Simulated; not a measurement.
# La_Mg (+1) in a 54-atom cell of MgO (Fm-3m)

Aim: the structure, spin and electronic states of La_Mg in MgO (Fm-3m) with charge +1. The model is a cell of 54 host atoms with 1 Mg taken out and 1 La put in.

Method: plane-wave PAW DFT, r2SCAN; relaxation and single points of a defect supercell at fixed charge in a uniform background.

## (1) Set-up

The cell holds 54 atoms: 26 Mg, 27 O and 1 La. Cell: a = 8.925 Å, b = 8.925 Å, c = 8.925 Å, α = 60.0°, β = 60.0°, γ = 60.0°. It derives from MgO (space group Fm-3m). Nearest the centre at fractional (0.667, 0.667, 0.333): La51 at 0.00 Å, O28 at 2.10 Å, O32 at 2.10 Å, O44 at 2.10 Å, O50 at 2.10 Å, O46 at 2.10 Å, O34 at 2.10 Å, Mg35 at 2.98 Å. The cell carries charge +1.

Screening for the image-charge correction: ε∞ = 3.24, ε0 = 10.37, from a response run on this crystal (DFPT, PBEsol) at that run's own cell.

The cell's shortest repeat is 8.9 Å.

## (2) Relaxation, r2SCAN

Each atom starts 0.05 Å or so off its site in a random direction: a symmetric start keeps its symmetry, and would miss off-centre moves and Jahn–Teller distortions. Forces are taken at one point at (¼, ¼, ¼). The cell holds 1 electron fewer than the neutral one, with a uniform background that keeps it neutral on the whole.

The input, qp1.relax/input.yaml:

```yaml
crystal:
  lattice:
    - [0.0, 6.31124291, 6.31124291]
    - [6.31124291, 0.0, 6.31124291]
    - [6.31124291, 6.31124291, 0.0]
  atoms:
    - { symbol: Mg, position: [0.0, 0.0, 0.0] }
    - { symbol: O, position: [0.16666667, 0.16666667, 0.16666667] }
    - { symbol: Mg, position: [0.0, 0.0, 0.33333333] }
    - { symbol: O, position: [0.16666667, 0.16666667, 0.5] }
    - { symbol: Mg, position: [0.0, 0.0, 0.66666667] }
    - { symbol: O, position: [0.16666667, 0.16666667, 0.83333333] }
    - { symbol: Mg, position: [0.0, 0.33333333, 0.0] }
    - { symbol: O, position: [0.16666667, 0.5, 0.16666667] }
    - { symbol: Mg, position: [0.0, 0.33333333, 0.33333333] }
    - { symbol: O, position: [0.16666667, 0.5, 0.5] }
    - { symbol: Mg, position: [0.0, 0.33333333, 0.66666667] }
    - { symbol: O, position: [0.16666667, 0.5, 0.83333333] }
    - { symbol: Mg, position: [0.0, 0.66666667, 0.0] }
    - { symbol: O, position: [0.16666667, 0.83333333, 0.16666667] }
    - { symbol: Mg, position: [0.0, 0.66666667, 0.33333333] }
    - { symbol: O, position: [0.16666667, 0.83333333, 0.5] }
    - { symbol: Mg, position: [0.0, 0.66666667, 0.66666667] }
    - { symbol: O, position: [0.16666667, 0.83333333, 0.83333333] }
    - { symbol: Mg, position: [0.33333333, 0.0, 0.0] }
    - { symbol: O, position: [0.5, 0.16666667, 0.16666667] }
    - { symbol: Mg, position: [0.33333333, 0.0, 0.33333333] }
    - { symbol: O, position: [0.5, 0.16666667, 0.5] }
    - { symbol: Mg, position: [0.33333333, 0.0, 0.66666667] }
    - { symbol: O, position: [0.5, 0.16666667, 0.83333333] }
    - { symbol: Mg, position: [0.33333333, 0.33333333, 0.0] }
    - { symbol: O, position: [0.5, 0.5, 0.16666667] }
    - { symbol: Mg, position: [0.33333333, 0.33333333, 0.33333333] }
    - { symbol: O, position: [0.5, 0.5, 0.5] }
    - { symbol: Mg, position: [0.33333333, 0.33333333, 0.66666667] }
    - { symbol: O, position: [0.5, 0.5, 0.83333333] }
    - { symbol: Mg, position: [0.33333333, 0.66666667, 0.0] }
    - { symbol: O, position: [0.5, 0.83333333, 0.16666667] }
    - { symbol: Mg, position: [0.33333333, 0.66666667, 0.33333333] }
    - { symbol: O, position: [0.5, 0.83333333, 0.5] }
    - { symbol: Mg, position: [0.33333333, 0.66666667, 0.66666667] }
    - { symbol: O, position: [0.5, 0.83333333, 0.83333333] }
    - { symbol: Mg, position: [0.66666667, 0.0, 0.0] }
    - { symbol: O, position: [0.83333333, 0.16666667, 0.16666667] }
    - { symbol: Mg, position: [0.66666667, 0.0, 0.33333333] }
    - { symbol: O, position: [0.83333333, 0.16666667, 0.5] }
    - { symbol: Mg, position: [0.66666667, 0.0, 0.66666667] }
    - { symbol: O, position: [0.83333333, 0.16666667, 0.83333333] }
    - { symbol: Mg, position: [0.66666667, 0.33333333, 0.0] }
    - { symbol: O, position: [0.83333333, 0.5, 0.16666667] }
    - { symbol: Mg, position: [0.66666667, 0.33333333, 0.33333333] }
    - { symbol: O, position: [0.83333333, 0.5, 0.5] }
    - { symbol: Mg, position: [0.66666667, 0.33333333, 0.66666667] }
    - { symbol: O, position: [0.83333333, 0.5, 0.83333333] }
    - { symbol: Mg, position: [0.66666667, 0.66666667, 0.0] }
    - { symbol: O, position: [0.83333333, 0.83333333, 0.16666667] }
    - { symbol: La, position: [0.66666667, 0.66666667, 0.33333333] }
    - { symbol: O, position: [0.83333333, 0.83333333, 0.5] }
    - { symbol: Mg, position: [0.66666667, 0.66666667, 0.66666667] }
    - { symbol: O, position: [0.83333333, 0.83333333, 0.83333333] }
  host:
    repeats: [3, 3, 3]
    atoms:
      - { symbol: Mg, position: [0.0, 0.0, 0.0] }
      - { symbol: O, position: [0.5, 0.5, 0.5] }
total_charge: 1
basis:
  ecutwfc: 500
  xc_grid: 2
hamiltonian:
  xc: r2scan
  pseudopotentials: { kind: paw, paw: { folder: soft_1 } }
kpoints:
  mp_grid: { grid: [1, 1, 1], shift: [0.25, 0.25, 0.25] }
scf:
  occupations: { method: fixed }
  max_iter: 80
output:
  forces: true
  charged_corrections:
    epsilon: 3.24
    static_epsilon: 10.37
    defect_position: [0.666667, 0.666667, 0.333333]
relax:
  f_tol: 0.02
  max_steps: 80
  random_displacement: { amplitude: 0.05, seed: 9078 }
checkpoint:
  write: "../qp1.relax.run"
  compress: false
  write_wavefunctions: true
  write_every: 100000
```

On the command line:

```sh
$ dft run input.yaml --threads 4 --pin off --max-ram 7536MiB --backend cpu --events-out ev --progress --plain --runs-dir out
```

Numbers of over 12 decimals in the logs are rounded to 6 here.

The program printed:

```text
[... repeated set-up lines and file paths are left out, and long positions are rounded to six places ...]
Engine: dft, aarch64-unknown-linux-gnu
Pseudopotentials: kind: paw
Pseudopotential: Mg, paw, valence charge 10, recommended cutoff 500 eV (meta_gga), soft_1/Mg.paw
Pseudopotential: O, paw, valence charge 6, recommended cutoff 500 eV (meta_gga), soft_1/O.paw
Pseudopotential: La, paw, valence charge 11, recommended cutoff 500 eV (meta_gga), soft_1/La.paw
Functional definition: r2SCAN
  parameter k0 = 0.174
  parameter k1 = 0.065
  parameter a1 = 4.9479
  exchange = r2scan_x(k0 = k0, k1 = k1, a1 = a1)
  correlation = r2scan_c
Crystal: 54 atoms, lattice volume = 502.776 Å³
Basis set: ecut = 500 eV, 12675 PW (Γ), exchange–correlation on 144×144×144 points (8 copies of the dense FFT grid, shifted against one another)
Bands: 270, of which v1, the nominal top of the filled ones, is band 216 counted from 1 (215 counted from 0)
Symmetry: 1 space group operations
k-points: 1
Non-local potential: Mg, projectors of the file, l = 0: 3, l = 1: 2, l = 2: 1
Non-local potential: O, projectors of the file, l = 0: 2, l = 1: 2, l = 2: 1
Non-local potential: La, projectors of the file, l = 0: 3, l = 1: 2, l = 2: 2, l = 3: 3
PAW form: soft (Blöchl's): semilocal exchange-correlation on the pseudo side does not see the compensation charge
PAW frozen core: Mg, regenerated for the run's functional (the file was generated under x = pbe(κ = 0.804, μ = 0.219515), c = pbe(β = 0.066725))
PAW frozen core: O, regenerated for the run's functional (the file was generated under x = pbe(κ = 0.804, μ = 0.219515), c = pbe(β = 0.066725))
PAW frozen core: La, regenerated for the run's functional (the file was generated under x = pbe(κ = 0.804, μ = 0.219515), c = pbe(β = 0.066725))
PAW one-centre angular grid: Mg, 302 points (default); XC on 224 Gauss nodes
PAW one-centre angular grid: O, 302 points (default); XC on 160 Gauss nodes
PAW one-centre angular grid: La, 974 points (default); XC on 160 Gauss nodes
Initial density: superposition of atomic densities (chi_scale 0.1, normalization cell, long waves kept (reshape's long-wave potential 0.06 eV rms))
Initial wavefunctions: pseudopotential atomic-orbital guess
Functional: x = r2scan, c = r2scan; τ floored in thin density (d = 2e-4 eV/Å³)
SCF iter   1: F=—  HF=-71788.585921 eV  |F-HF|=—  |Δ(HF+E_count)|=         —  Δρ=8.53e-2  dr2=2.66e1  dr2_τ=2.23e0  ethr=3.10e-3  ⟨swp⟩=5.0  Hψ=763  notcnv=0  defer=50
preconditioner: auto → Resta (q_TF=auto, 2.660 Å⁻¹)  ε∞=3.4  [insulator: Δε(μ)=3.510 eV  Ē_g=16.037 eV  n_scr=168 (ndim 8)  ℏωp=24.7 eV  f_vac=0.000  ε∞_Penn≈3.4]
SCF iter   2: F=—  HF=-71793.151741 eV  |F-HF|=—  |Δ(HF+E_count)|=    4.57e0  Δρ=4.35e-2  dr2=6.61e0  dr2_τ=2.94e-1  ethr=3.10e-3  ⟨swp⟩=4.0  Hψ=492  notcnv=0  defer=52
SCF iter   3: F=—  HF=-71796.920742 eV  |F-HF|=—  |Δ(HF+E_count)|=    3.77e0  Δρ=1.47e-2  dr2=6.61e-1  dr2_τ=1.13e-1  ethr=1.53e-3  ⟨swp⟩=4.0  Hψ=446  notcnv=0  defer=49
SCF iter   4: F=—  HF=-71797.160179 eV  |F-HF|=—  |Δ(HF+E_count)|=   2.39e-1  Δρ=4.38e-3  dr2=8.24e-2  dr2_τ=1.12e-2  ethr=1.53e-4  ⟨swp⟩=3.0  Hψ=406  notcnv=0  defer=52
SCF iter   5: F=—  HF=-71797.178286 eV  |F-HF|=—  |Δ(HF+E_count)|=   1.81e-2  Δρ=1.08e-3  dr2=3.26e-3  dr2_τ=4.39e-4  ethr=1.91e-5  ⟨swp⟩=3.0  Hψ=335  notcnv=0  defer=52
SCF iter   6: F=—  HF=-71797.182521 eV  |F-HF|=—  |Δ(HF+E_count)|=   4.23e-3  Δρ=3.38e-4  dr2=3.11e-4  dr2_τ=3.51e-5  ethr=7.54e-7  ⟨swp⟩=2.0  Hψ=384  notcnv=0  defer=52
SCF iter   7: F=—  HF=-71797.182877 eV  |F-HF|=—  |Δ(HF+E_count)|=   3.57e-4  Δρ=1.10e-4  dr2=3.99e-5  dr2_τ=5.76e-6  ethr=7.21e-8  ⟨swp⟩=2.0  Hψ=333  notcnv=0  defer=52
SCF iter   8: F=-71797.182879 eV  HF=-71797.182878 eV  |F-HF|=1.27e-6  |Δ(HF+E_count)|=   2.50e-7  Δρ=2.21e-5  dr2=1.42e-6  dr2_τ=1.86e-7  ethr=2.31e-9  ⟨swp⟩=4.0  Hψ=818  notcnv=0
SCF 1 converged in 8 iterations: F = -71797.182879 eV  dr2 = 1.42e-6
  greatest PAW one-centre occupation: 1.000 electrons in one spin orbital (limit 2), on the Mg atom at site 38 (counted from 0), in its partial waves of l = 0
relax step   1: F+E_penalty+E_count = -71797.18287892 eV  Δ(F+E_penalty+E_count) = +0.000e0 eV  max|allowed force component| = 5.671e0 eV/Å  Δτ_max = 0.0000 Å  (8 SCF iters, dr2 threshold 1.00e-5 eV, accepted)
[... the SCF cycles and remarks between the steps are left out from here to the last step ...]
relax step   2: F+E_penalty+E_count = -71800.27811004 eV  Δ(F+E_penalty+E_count) = -3.095e0 eV  max|allowed force component| = 8.806e-1 eV/Å  Δτ_max = 0.1951 Å  (6 SCF iters, dr2 threshold 1.00e-4 eV, accepted)
relax step   3: F+E_penalty+E_count = -71800.75255743 eV  Δ(F+E_penalty+E_count) = -4.744e-1 eV  max|allowed force component| = 7.658e-2 eV/Å  Δτ_max = 0.0710 Å  (6 SCF iters, dr2 threshold 4.85e-5 eV, accepted)
relax step   4: F+E_penalty+E_count = -71800.70524823 eV  Δ(F+E_penalty+E_count) = +4.731e-2 eV  max|allowed force component| = 2.849e-1 eV/Å  Δτ_max = 0.0657 Å  (8 SCF iters, rejected (line search))
relax step   5: F+E_penalty+E_count = -71800.75494600 eV  Δ(F+E_penalty+E_count) = -2.389e-3 eV  max|allowed force component| = 3.284e-2 eV/Å  Δτ_max = 0.0060 Å  (8 SCF iters, accepted)
SCF iter   1: F=—  HF=-71800.754607 eV  |F-HF|=—  |Δ(HF+E_count)|=         —  Δρ=1.59e-4  dr2=1.15e-4  dr2_τ=1.00e-3  ethr=1.69e-7  ⟨swp⟩=4.0  Hψ=481  notcnv=0  defer=52
SCF iter   2: F=—  HF=-71800.754577 eV  |F-HF|=—  |Δ(HF+E_count)|=   3.01e-5  Δρ=8.71e-5  dr2=3.04e-5  dr2_τ=2.07e-6  ethr=2.67e-8  ⟨swp⟩=2.0  Hψ=400  notcnv=0  defer=49
SCF iter   3: F=—  HF=-71800.755162 eV  |F-HF|=—  |Δ(HF+E_count)|=   5.84e-4  Δρ=2.99e-5  dr2=3.08e-6  dr2_τ=5.97e-7  ethr=7.03e-9  ⟨swp⟩=2.0  Hψ=418  notcnv=0  defer=49
SCF iter   4: F=—  HF=-71800.755162 eV  |F-HF|=—  |Δ(HF+E_count)|=   3.39e-7  Δρ=9.06e-6  dr2=2.13e-7  dr2_τ=3.18e-8  ethr=7.12e-10  ⟨swp⟩=2.0  Hψ=332  notcnv=0  defer=49
SCF iter   5: F=-71800.755162 eV  HF=-71800.755162 eV  |F-HF|=9.01e-9  |Δ(HF+E_count)|=   1.44e-7  Δρ=3.17e-6  dr2=3.02e-8  dr2_τ=3.73e-9  ethr=2.31e-11  ⟨swp⟩=4.0  Hψ=792  notcnv=0
SCF 6 converged in 5 iterations: F = -71800.755162 eV  dr2 = 3.02e-8
relax step   6: F+E_penalty+E_count = -71800.75516209 eV  Δ(F+E_penalty+E_count) = -2.161e-4 eV  max|allowed force component| = 8.562e-3 eV/Å  Δτ_max = 0.0016 Å  (5 SCF iters, accepted)
NSCF: frozen V_eff on 1 k-points
the band table was solved once a step of the walk had ended and its energy, with any forces and stress, was formed, with the checks that follow a solve (1142 applications of the Hamiltonian). They found nothing against the state; [...]
iter 1 solved again at ethr=7.00e-12 eV; its pass at ethr=3.10e-3 eV (dr2=3.02e-8 eV) is discarded
SCF iter   1: F=—  HF=-71800.755162 eV  |F-HF|=—  |Δ(HF+E_count)|=         —  Δρ=3.17e-6  dr2=3.02e-8  dr2_τ=3.73e-9  ethr=7.00e-12  ⟨swp⟩=1.0  Hψ=751  notcnv=0
SCF iter   2: F=-71800.755162 eV  HF=-71800.755162 eV  |F-HF|=6.78e-9  |Δ(HF+E_count)|=   8.35e-9  Δρ=1.68e-6  dr2=8.90e-9  dr2_τ=8.60e-10  ethr=6.99e-12  ⟨swp⟩=3.0  Hψ=602  notcnv=0
SCF 7 converged in 2 iterations: F = -71800.755162 eV  dr2 = 8.90e-9
NSCF: frozen V_eff on 1 k-points
the band table was solved once a step of the walk had ended and its energy, with any forces and stress, was formed, with the checks that follow a solve (814 applications of the Hamiltonian). They found nothing against the state; [...]
SCF converged after 2 iterations
Free energy (F): -71800.755162 eV
Harris-Foulkes:  -71800.755162 eV  (|F-HF|=6.78e-9)
Internal energy: -71800.755162 eV  (E = F + TS)
E sigma→0 (E₀):  -71800.755162 eV
Fermi energy:    8.238606 eV
--- Per-component energies (eV) ---
  E_band       = -7915.758451
  E_kinetic    = 6736.432384
  E_local      = -44415.174454  (includes V_loc(G=0)·N_el)
  E_nonlocal   = 6551.247730
  E_hartree    = 14859.449615
  E_xc         = -2774.575331
  E_vxc        = -3959.141398  (∫ρ·V_xc dr)
  E_paw        = -17803.914219  (= ΣΔE_a)
  E_vpaw       = -2798.133318  (= ΣTr[D̂ρ^β])
  E_aug_tail   = 0.007313  (compensation charges beyond the density's cutoff)
  E_vtau       = 250.103292  (kinetic-family band-sum trace: ∫τ·v_τ [+ j·A + Jᵃ·Aᵃ] dr)
  E_ewald      = -34952.752603
  E_core_change = -1.475597  (= ΣΔE_core)
  E_smearing   = -0.000000  (= −TS)
  E_closure    = 0.000000  (closes the sum)
  E_deformation_potential = 19.230774  (in the stress; not in F)
  Σ components = -71800.755162   (vs F -71800.755162, Δ=0.00e0)
--- Forces (eV/Å), atoms counted from 1 ---
  atom   1  Mg    -0.00038616     0.00045951     0.00032449
  atom   2  O     -0.00095266    -0.00016585     0.00019147
  [... 25 atoms left out ...]
  atom  28  O      0.00232523     0.00055592    -0.00709735
  [... 3 atoms left out ...]
  atom  32  O      0.00235905    -0.00720081     0.00086079
  [... 1 atom left out ...]
  atom  34  O      0.00834217    -0.00225874    -0.00206151
  atom  35  Mg     0.00013990     0.00053853    -0.00048667
  [... 8 atoms left out ...]
  atom  44  O     -0.00867563     0.00296703     0.00265587
  [... 1 atom left out ...]
  atom  46  O     -0.00331310     0.00801137     0.00015200
  atom  47  Mg    -0.00009878     0.00129744    -0.00123666
  [... 2 atoms left out ...]
  atom  50  O     -0.00276668    -0.00012185     0.00799596
  atom  51  La    -0.00028947     0.00074004    -0.00053143
  [... 1 atom left out ...]
  atom  53  Mg     0.00273293     0.00341096     0.00048558
  [... 1 atom left out ...]
  max |Σ_I F_I| component: 1.81e-2 eV/Å
--- Charged-cell corrections in eV (Makov–Payne, q = +1.000 e, ε = 10.370) ---
  F (periodic)     = -71800.755162  (uncorrected; the corrections below are reported, never added to it)
  E_corr1          = +0.252188  (monopole, q²α_M/2εL)
  F Makov-Payne    = -71800.502974  (F + E_corr1; no measured alignment; for a localised charge, not one spread in a band: unchecked)
  no potential alignment in this run, which stands beside a crystal: run the host's input off dft write-host-input, and read the two finished runs by dft place-levels (neither reads a slab, a wire or a sheet, whose cell leaves a vacuum)
--- Band table (eV) ---
  k-point 0: bands = ["-66.6854", "-66.6840", "-66.6837", "-66.6825", [... 262 left out ...] "21.5385", "21.6613", "21.6805", "21.6808"]
--- Relaxed structure (6 steps of the walk, 5 accepted, 0 SCFs on fresh bases) ---
  F+E_penalty+E_count = -71800.75516209 eV   max|allowed force component| = 8.562e-3 eV/Å
  atoms:
    - { symbol: Mg, position: [0.003745, 0.002751, -0.003182] }
    - { symbol: O, position: [0.167325, 0.166339, 0.166069] }
    [... 25 atoms left out ...]
    - { symbol: O, position: [0.487438, 0.486426, 0.513662] }
    [... 3 atoms left out ...]
    - { symbol: O, position: [0.487428, 0.846798, 0.153293] }
    [... 1 atom left out ...]
    - { symbol: O, position: [0.486935, 0.846287, 0.513154] }
    - { symbol: Mg, position: [0.324902, 0.666363, 0.675684] }
    [... 8 atoms left out ...]
    - { symbol: O, position: [0.847756, 0.486446, 0.153310] }
    [... 1 atom left out ...]
    - { symbol: O, position: [0.847242, 0.485946, 0.513178] }
    - { symbol: Mg, position: [0.667362, 0.323919, 0.675667] }
    [... 2 atoms left out ...]
    - { symbol: O, position: [0.847252, 0.846309, 0.152807] }
    - { symbol: La, position: [0.667338, 0.666376, 0.333220] }
    [... 1 atom left out ...]
    - { symbol: Mg, position: [0.667260, 0.666275, 0.675739] }
    [... 1 atom left out ...]
```

It took 85 s on 4 threads of Arm Neoverse V1, shared host; peak memory 1.6 GiB.

The steps of the relaxation:

```
step  energy less that of the first step (eV)  largest force component (eV/Å)
   1                                   0.0000                          5.6710
   2                                  -3.0952                          0.8806
   3                                  -3.5697                          0.0766
   4                                  -3.5224                          0.2849
   5                                  -3.5721                          0.0328
   6                                  -3.5723                          0.0086
```

Relaxation step 4 was tried and not accepted.

The atoms that moved most (Å, from the sites as typed, ahead of the random displacement, the mean shift of all atoms taken out):

```
atom      dx      dy      dz  length
 O32   0.003  -0.167   0.003   0.168
 O28   0.003   0.003  -0.167   0.167
 O34   0.167  -0.003  -0.003   0.167
 O50  -0.003  -0.003   0.167   0.167
 O44  -0.167   0.003   0.003   0.167
 O46  -0.003   0.167  -0.003   0.167
Mg21   0.058  -0.058   0.000   0.082
Mg33   0.001  -0.058  -0.058   0.081
```

The largest force component ends at 0.0086 eV/Å, within the tolerance of 0.02 eV/Å. The energy fell by 3.57 eV, counted from the randomly displaced start.

Neighbours of La51 at the end:

```
atom  distance (Å)
 O32         2.271
 O44         2.271
 O34         2.271
 O50         2.271
 O28         2.271
 O46         2.271
Mg49         3.056
Mg39         3.056
Mg53         3.056
Mg45         3.056
Mg37         3.056
Mg33         3.056
Mg21         3.057
Mg35         3.057
Mg47         3.057
Mg15         3.057
```

(Part 1 of 2 ends here.)

[Logs are printed without paths, hosts, clocks, repeated set-up lines and the standing remarks that a program may print on its own settings, such as how far it seeks lower states.]

[Hosts, paths, dates, database ids (printed as entryN), source tags and the programs' standing remarks are cut or masked in the printed files.]

[A defect's name tells the site on which it was built; relaxed atoms can leave that site.]

[For some hosts the program warned that the k-mesh of the response run may be too coarse for force constants and the static dielectric constant; such warnings are not shown here.]
